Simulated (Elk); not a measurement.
**Magnetic state of NaFeO2 from several starts**

Wanted: the moments of NaFeO2 and the energy of each order that was tried.

Method: PBE with U = 4.50 eV on Fe d; all-electron APW+lo, Dirac cores, scalar-relativistic bands, in Elk 11.2.3 (patched build).

The database entry behind the starting cell differs from later determinations by our own check (an axis about 1.0 % short against later determinations), so it need not match the best structure at ambient conditions.

## Step 1: The structure

It takes space group R-3m (No. 166, trigonal). The conventional cell has a = 3.019 Å, b = 3.019 Å, c = 15.934 Å, α = 90.00°, β = 90.00°, γ = 120.00°. Na has 6 O at 2.49 Å nearest. Nearest to Fe lie 6 O at 1.95 Å. Nearest to O lie 3 Fe at 1.95 Å and 3 Na at 2.49 Å. Farther neighbours and most contacts between anions are not listed.

## Step 2: Start 1: ferro +

The parallel start comes first: it fits the smallest cell, keeps the most symmetry and shows whether parallel moments form. A Hubbard term is added for the open shell, at a value in common use.

Moments are seeded by fields in the spheres (the last three columns under atoms), set against the wanted direction and reduced each loop.

Input file elk.in:

```
tasks
  0
  33
  73

xctype
  20

rgkmax
  7.0

nempty
  8

swidth
  0.001837

reducebf
  0.6

epsengy
  1e-05

maxscl
  100

lmaxi
  3

lmaxo
  10

lmaxapw
  10

spinpol
  .true.

sppath
  './'

avec
  2.85229378949 1.64677258704 10.03700906533
  -2.85229378949 1.64677258704 10.03700906533
  0.00000000000 -3.29354517426 10.03700906533

atoms
  3
  'Na.in'
  1
  0.0000000000 0.0000000000 0.0000000000   0.000000 0.000000 0.000000
  'Fe.in'
  1
  0.5000000000 0.5000000000 0.5000000000   0.000000 0.000000 -0.400000
  'O.in'
  2
  0.7780000000 0.7780000000 0.7780000000   0.000000 0.000000 0.000000
  0.2220000000 0.2220000000 0.2220000000   0.000000 0.000000 0.000000

ngridk
  10 10 10

dft+u
  1 1
  2 2 0.165372 0.000000

plot3d
  0 0 0
  1 0 0
  0 1 0
  0 0 1
  28 28 28
```

Run with:

```sh
> OMP_NUM_THREADS=8 elk
```

Numbers of over 12 decimals in the logs are rounded to 6 here.

The program printed:

```text
Warning(init1): few empty states an atom for a second variation :    8.000000000
 they are its basis, with spin, DFT+U, afieldc (12 by default), in Hartree-Fock and RDMFT; 30 and more for pressures

--- INFO.OUT ---
┌─────────────────────────┐
│ Elk code version 11.2.3 │
└─────────────────────────┘

All units are atomic (Hartree, Bohr, etc.)

┌─────────────────────────────────────────────────┐
│ Ground-state run starting from atomic densities │
└─────────────────────────────────────────────────┘

Lattice vectors :
   2.852293789       1.646772587       10.03700907
  -2.852293789       1.646772587       10.03700907
   0.000000000      -3.293545174       10.03700907

Reciprocal lattice vectors :
   1.101426741      0.6359090256      0.2086672522
  -1.101426741      0.6359090256      0.2086672522
 -0.5857741082E-17  -1.271818051      0.2086672522

Unit cell volume      :    282.8677604
Brillouin zone volume :   0.8769122824

Muffin-tin inner radius fraction :   0.1000000000E-01

Nuclei treated as point charges

Species : 1 (Na)
 parameters loaded from : Na.in
 name : sodium
 nuclear charge    :   -11.00000000
 electronic charge :    11.00000000
 atomic mass :    41907.78703
 muffin-tin radius :    2.200000000
 number of radial points in muffin-tin :    793
 inner part over the whole radius :   0.9883648912E-02
 number on inner part of muffin-tin    :    551
 approximate nuclear radius :   0.5574345702E-04
 number of mesh points to nuclear radius :    238
 atomic positions (lattice), magnetic fields (Cartesian) :
  1 :   0.00000000  0.00000000  0.00000000    0.00000000  0.00000000  0.00000000

Species : 2 (Fe)
 parameters loaded from : Fe.in
 name : iron
 nuclear charge    :   -26.00000000
 electronic charge :    26.00000000
 atomic mass :    101799.2075
 muffin-tin radius :    2.080570886
 number of radial points in muffin-tin :    993
 inner part over the whole radius :   0.9850410839E-02
 number on inner part of muffin-tin    :    697
 approximate nuclear radius :   0.7160107270E-04
 number of mesh points to nuclear radius :    335
 atomic positions (lattice), magnetic fields (Cartesian) :
  1 :   0.50000000  0.50000000  0.50000000    0.00000000  0.00000000 -0.40000000

Species : 3 (O)
 parameters loaded from : O.in
 name : oxygen
 nuclear charge    :   -8.000000000
 electronic charge :    8.000000000
 atomic mass :    29165.12205
 muffin-tin radius :    1.560428165
 number of radial points in muffin-tin :    593
 inner part over the whole radius :   0.9911600907E-02
 number on inner part of muffin-tin    :    406
 approximate nuclear radius :   0.5115538663E-04
 number of mesh points to nuclear radius :    175
 atomic positions (lattice), magnetic fields (Cartesian) :
  1 :  -0.22200000 -0.22200000 -0.22200000    0.00000000  0.00000000  0.00000000
  2 :   0.22200000  0.22200000  0.22200000    0.00000000  0.00000000  0.00000000

Total number of atoms per unit cell :    4
Total muffin-tin volume :    114.1588139
 ratio of muffin-tin to unit cell volume :   0.4035766172

Spin treatment :
 spin-polarised
 global magnetic field (Cartesian) :    0.000000000       0.000000000       0.000000000
 collinear magnetisation in z-direction

Number of Bravais lattice symmetries :   12
Number of crystal symmetries         :   12
Crystal has inversion symmetry
Real symmetric eigensolver will be used

k-point grid :     10    10    10
k-point offset :    0.000000000       0.000000000       0.000000000
k-point set is reduced with full crystal symmetry group
Total number of k-points :      116

Muffin-tin radius times maximum |G+k| :    7.000000000
 using average radius
Maximum |G+k| for APW functions       :    3.783054158
Maximum (1/2)|G+k|²                   :    7.155749380
Maximum |G| for potential and density :    12.00000000
Constant for pseudocharge density :    7
 order of it for each species :   14  14  14
 order of it for pair densities of each species (exact exchange by exxq0 0: 18) :   14  12   5
Radial integration step length :    1

G-vector grid sizes :     42    42    42
Number of G-vectors :     8241

Maximum angular momentum used for
 APW functions            :   10
 outer part of muffin-tin :   10
 inner part of muffin-tin :    3

Total nuclear charge    :   -53.00000000
Total core charge       :    16.00000000
Total valence charge    :    37.00000000
Total excess charge     :    0.000000000
Total electronic charge :    53.00000000

Effective Wigner radius, rₛ :    1.084109103

Number of empty states         :     32
Total number of valence states :    102
Total number of core states    :     16

Third-order local-orbitals added for an l without core states : T
Total number of local-orbitals :     50

Exchange-correlation functional :     20     0     0
 Perdew-Burke-Ernzerhof, Phys. Rev. Lett. 77, 3865 (1996)
 gradient requirement :    1
 generalised gradient approximation (GGA)

DFT+U calculation
 fully localised limit (FLL)
 see Phys. Rev. B 52, R5467 (1995)
 species : 2 (Fe), l = 2, U =   0.16537200, J =   0.00000000

Smearing type :    3
 Fermi-Dirac
Smearing width :   0.1837000000E-02
Effective electronic temperature (K) :    580.0787206

Mixing type :    3
 Broyden mixing, J. Phys. A: Math. Gen. 17, L317 (1984)

Kohn-Sham potential initialised from atomic data

┌──────────────────────────────┐
│ Self-consistent loop started │
└──────────────────────────────┘

┌─────────────────┐
│ Loop number : 1 │
└─────────────────┘

Energies :
 Fermi                       :     0.127646
 sum of occupied eigenvalues :     -903.07034030009
 electron kinetic            :      1602.0933224131
 core electron kinetic       :      1379.3114947409
 Coulomb                     :     -3100.6384517197
 Coulomb potential           :     -2390.7942951995
 nuclear-nuclear             :     -249.97851087971
 electron-nuclear            :     -3318.9377416803
 Hartree                     :      468.27780084027
 Madelung                    :     -1905.2413041200
 xc potential                :     -114.19252698929
 xc effective B-field        :    -0.231480
 external B-field            :      0.000000
 exchange                    :     -85.520240689411
 correlation                 :     -2.135736
 DFT+U                       :     0.312245
 electron entropic           :    -0.17435994819767E-02
 total energy                :     -1585.8906042030
 (external B-field energy excluded from total)

Density of states at Fermi energy :    165.3435133
 (states/Hartree/unit cell)

Estimated indirect band gap :   0.1589129052E-03
 from k-point 12 to k-point 48
Estimated direct band gap   :   0.9542128646E-03
 at k-point 57

Charges :
 core                        :    16.00000000
[...]
total calculated charge     :    52.99999625
 total charge                :    53.00000000
 error                       :   0.3746585080E-05

Moments :
 interstitial                :   0.1947529230
 muffin-tins
  species : 1 (Na)
   atom 1                    :   0.6432495613E-02
  species : 2 (Fe)
   atom 1                    :    3.309653618
  species : 3 (O)
   atom 1                    :   0.9950044920E-01
   atom 2                    :   0.9950044920E-01
 total in muffin-tins        :    3.515087012
 total moment                :    3.709839935

┌─────────────────┐
│ Loop number : 2 │
└─────────────────┘

Energies :
 Fermi                       :     0.133654
 sum of occupied eigenvalues :     -903.29687391405
 electron kinetic            :      1602.1687912308
 core electron kinetic       :      1379.0021285128
 Coulomb                     :     -3101.2759479616
 Coulomb potential           :     -2391.0087703281
 nuclear-nuclear             :     -249.97851087971
 electron-nuclear            :     -3319.9944568911
 Hartree                     :      468.69701980917
 Madelung                    :     -1905.7715627976
 xc potential                :     -114.05072855498
 xc effective B-field        :    -0.417000
 external B-field            :      0.000000
 exchange                    :     -85.729912441767
 correlation                 :     -2.124203
 DFT+U                       :     0.370750
 electron entropic           :    -0.25573962967894E-07
 total energy                :     -1586.5905221205
 (external B-field energy excluded from total)

Density of states at Fermi energy :   0.5400518673E-03
 (states/Hartree/unit cell)

Estimated indirect band gap :   0.4212042107E-01
 from k-point 116 to k-point 31
Estimated direct band gap   :   0.4869487498E-01
 at k-point 31

Charges :
 core                        :    16.00000000
 valence                     :    37.00000000
 interstitial                :    4.195992104
 muffin-tins (core leakage)
  species : 1 (Na)
   atom 1                    :    10.02157098     ( -0.9715865534E-07)
  species : 2 (Fe)
   atom 1                    :    23.55394146     ( -0.2176089637E-06)
  species : 3 (O)
   atom 1                    :    7.614247726     ( -0.9300413417E-07)
   atom 2                    :    7.614247726     ( -0.9300413417E-07)
 total in muffin-tins        :    48.80400790
 total calculated charge     :    52.99999776
 total charge                :    53.00000000
 error                       :   0.2238215743E-05

Moments :
 interstitial                :   0.2729838605
 muffin-tins
  species : 1 (Na)
   atom 1                    :   0.7568059727E-02
  species : 2 (Fe)
   atom 1                    :    4.407755543
  species : 3 (O)
   atom 1                    :   0.1558458732
   atom 2                    :   0.1558458732
 total in muffin-tins        :    4.727015349
 total moment                :    4.999999209

RMS change in Kohn-Sham potential (target) :    2.515089134     (  0.1000000000E-05)
Absolute change in total energy (target)   :   0.6999179174     (  0.1000000000E-04)

[... loops 3 to 23 left out ...]

┌──────────────────┐
│ Loop number : 24 │
└──────────────────┘

Energies :
 Fermi                       :     0.233460
 sum of occupied eigenvalues :     -898.31983242456
 electron kinetic            :      1603.2310820630
 core electron kinetic       :      1379.0997116085
 Coulomb                     :     -3101.7055259933
 Coulomb potential           :     -2388.1197403228
 nuclear-nuclear             :     -249.97851087971
 electron-nuclear            :     -3323.6629855199
 Hartree                     :      471.93597040627
 Madelung                    :     -1907.6456558319
 xc potential                :     -113.04568638586
 xc effective B-field        :    -0.385488
 external B-field            :      0.000000
 exchange                    :     -85.474289919595
 correlation                 :     -2.138726
 DFT+U                       :     0.392489
 electron entropic           :    -0.11570627130613E-08
 total energy                :     -1585.6949706063
 (external B-field energy excluded from total)

Density of states at Fermi energy :   0.1956079312E-04
 (states/Hartree/unit cell)

Estimated indirect band gap :   0.5534568185E-01
 from k-point 116 to k-point 31
Estimated direct band gap   :   0.5674703605E-01
 at k-point 31

Charges :
 core                        :    16.00000000
 valence                     :    37.00000000
 interstitial                :    4.635892262
 muffin-tins (core leakage)
  species : 1 (Na)
   atom 1                    :    10.09258336     ( -0.9715865623E-07)
  species : 2 (Fe)
   atom 1                    :    24.05697640     ( -0.2176095499E-06)
  species : 3 (O)
   atom 1                    :    7.107273987     ( -0.8702561649E-07)
   atom 2                    :    7.107273987     ( -0.8702561649E-07)
 total in muffin-tins        :    48.36410774
 total calculated charge     :    52.99999908
 total charge                :    53.00000000
 error                       :   0.9150158817E-06

Moments :
 interstitial                :   0.2394127119
 muffin-tins
  species : 1 (Na)
   atom 1                    :   0.9719208523E-02
  species : 2 (Fe)
   atom 1                    :    4.204096881
  species : 3 (O)
   atom 1                    :   0.2733860673
   atom 2                    :   0.2733860673
 total in muffin-tins        :    4.760588224
 total moment                :    5.000000936

RMS change in Kohn-Sham potential (target) :   0.7032860757E-07 (  0.1000000000E-05)
Absolute change in total energy (target)   :   0.6699092410E-06 (  0.1000000000E-04)

Convergence targets achieved

┌──────────────────┐
│ Loop number : 25 │
└──────────────────┘

Energies :
 Fermi                       :     0.233460
 sum of occupied eigenvalues :     -898.31983405013
 electron kinetic            :      1603.2310819683
 core electron kinetic       :      1379.0997104532
 Coulomb                     :     -3101.7055278988
 Coulomb potential           :     -2388.1197384852
 nuclear-nuclear             :     -249.97851087971
 electron-nuclear            :     -3323.6629911537
 Hartree                     :      471.93597413465
 Madelung                    :     -1907.6456586562
 xc potential                :     -113.04568970823
 xc effective B-field        :    -0.385488
 external B-field            :      0.000000
 exchange                    :     -85.474290016840
 correlation                 :     -2.138726
 DFT+U                       :     0.392489
 electron entropic           :    -0.11570654622445E-08
 total energy                :     -1585.6949726970
 (external B-field energy excluded from total)

Density of states at Fermi energy :   0.1956084273E-04
 (states/Hartree/unit cell)

Estimated indirect band gap :   0.5534566188E-01
 from k-point 116 to k-point 31
Estimated direct band gap   :   0.5674701604E-01
 at k-point 31

Charges :
 core                        :    16.00000000
 valence                     :    37.00000000
 interstitial                :    4.635892300
 muffin-tins (core leakage)
  species : 1 (Na)
   atom 1                    :    10.09258336     ( -0.9715865357E-07)
  species : 2 (Fe)
   atom 1                    :    24.05697661     ( -0.2176094149E-06)
  species : 3 (O)
   atom 1                    :    7.107273863     ( -0.8702527765E-07)
   atom 2                    :    7.107273863     ( -0.8702527765E-07)
 total in muffin-tins        :    48.36410770
 total calculated charge     :    52.99999908
 total charge                :    53.00000000
 error                       :   0.9150162725E-06

Moments :
 interstitial                :   0.2394127673
 muffin-tins
  species : 1 (Na)
   atom 1                    :   0.9719208498E-02
  species : 2 (Fe)
   atom 1                    :    4.204096870
  species : 3 (O)
   atom 1                    :   0.2733860450
   atom 2                    :   0.2733860450
 total in muffin-tins        :    4.760588169
 total moment                :    5.000000936

┌──────────────────────────────┐
│ Self-consistent loop stopped │
└──────────────────────────────┘

Wrote STATE.OUT
```

Elapsed: 9.2 min, on 8 threads of Arm Neoverse V2, shared host; peak memory 0.84 GiB.

Spin moment in the muffin-tin sphere by atom:

```csv
atom,spin moment in the muffin-tin sphere (μB)
Na1,0.01
Fe2,4.20
O3,0.27
O4,0.27
```

Read from the output:

* density of states at the Fermi level: 7.19e-7 states/eV/cell
* moment between the spheres: 0.2394 μB
* magnetization: 5.000 μB
* final state: ferromagnetic

After 25 cycles the largest moment stands at 4.20 μB.

[end of part 1 of 2]

[Logs and program files are shortened in this print: banners, set-up blocks, solver, clock and traceback lines can be left out without a mark of their own.]

[Logs are printed without paths, hosts, clocks, repeated set-up lines and the standing remarks that a program may print on its own settings, such as how far it seeks lower states.]

[Hosts, paths, dates, database ids (printed as entryN), source tags and the programs' standing remarks are cut or masked in the printed files.]

[Where a cell is said to come from a database of computed structures, the database is the Materials Project.]
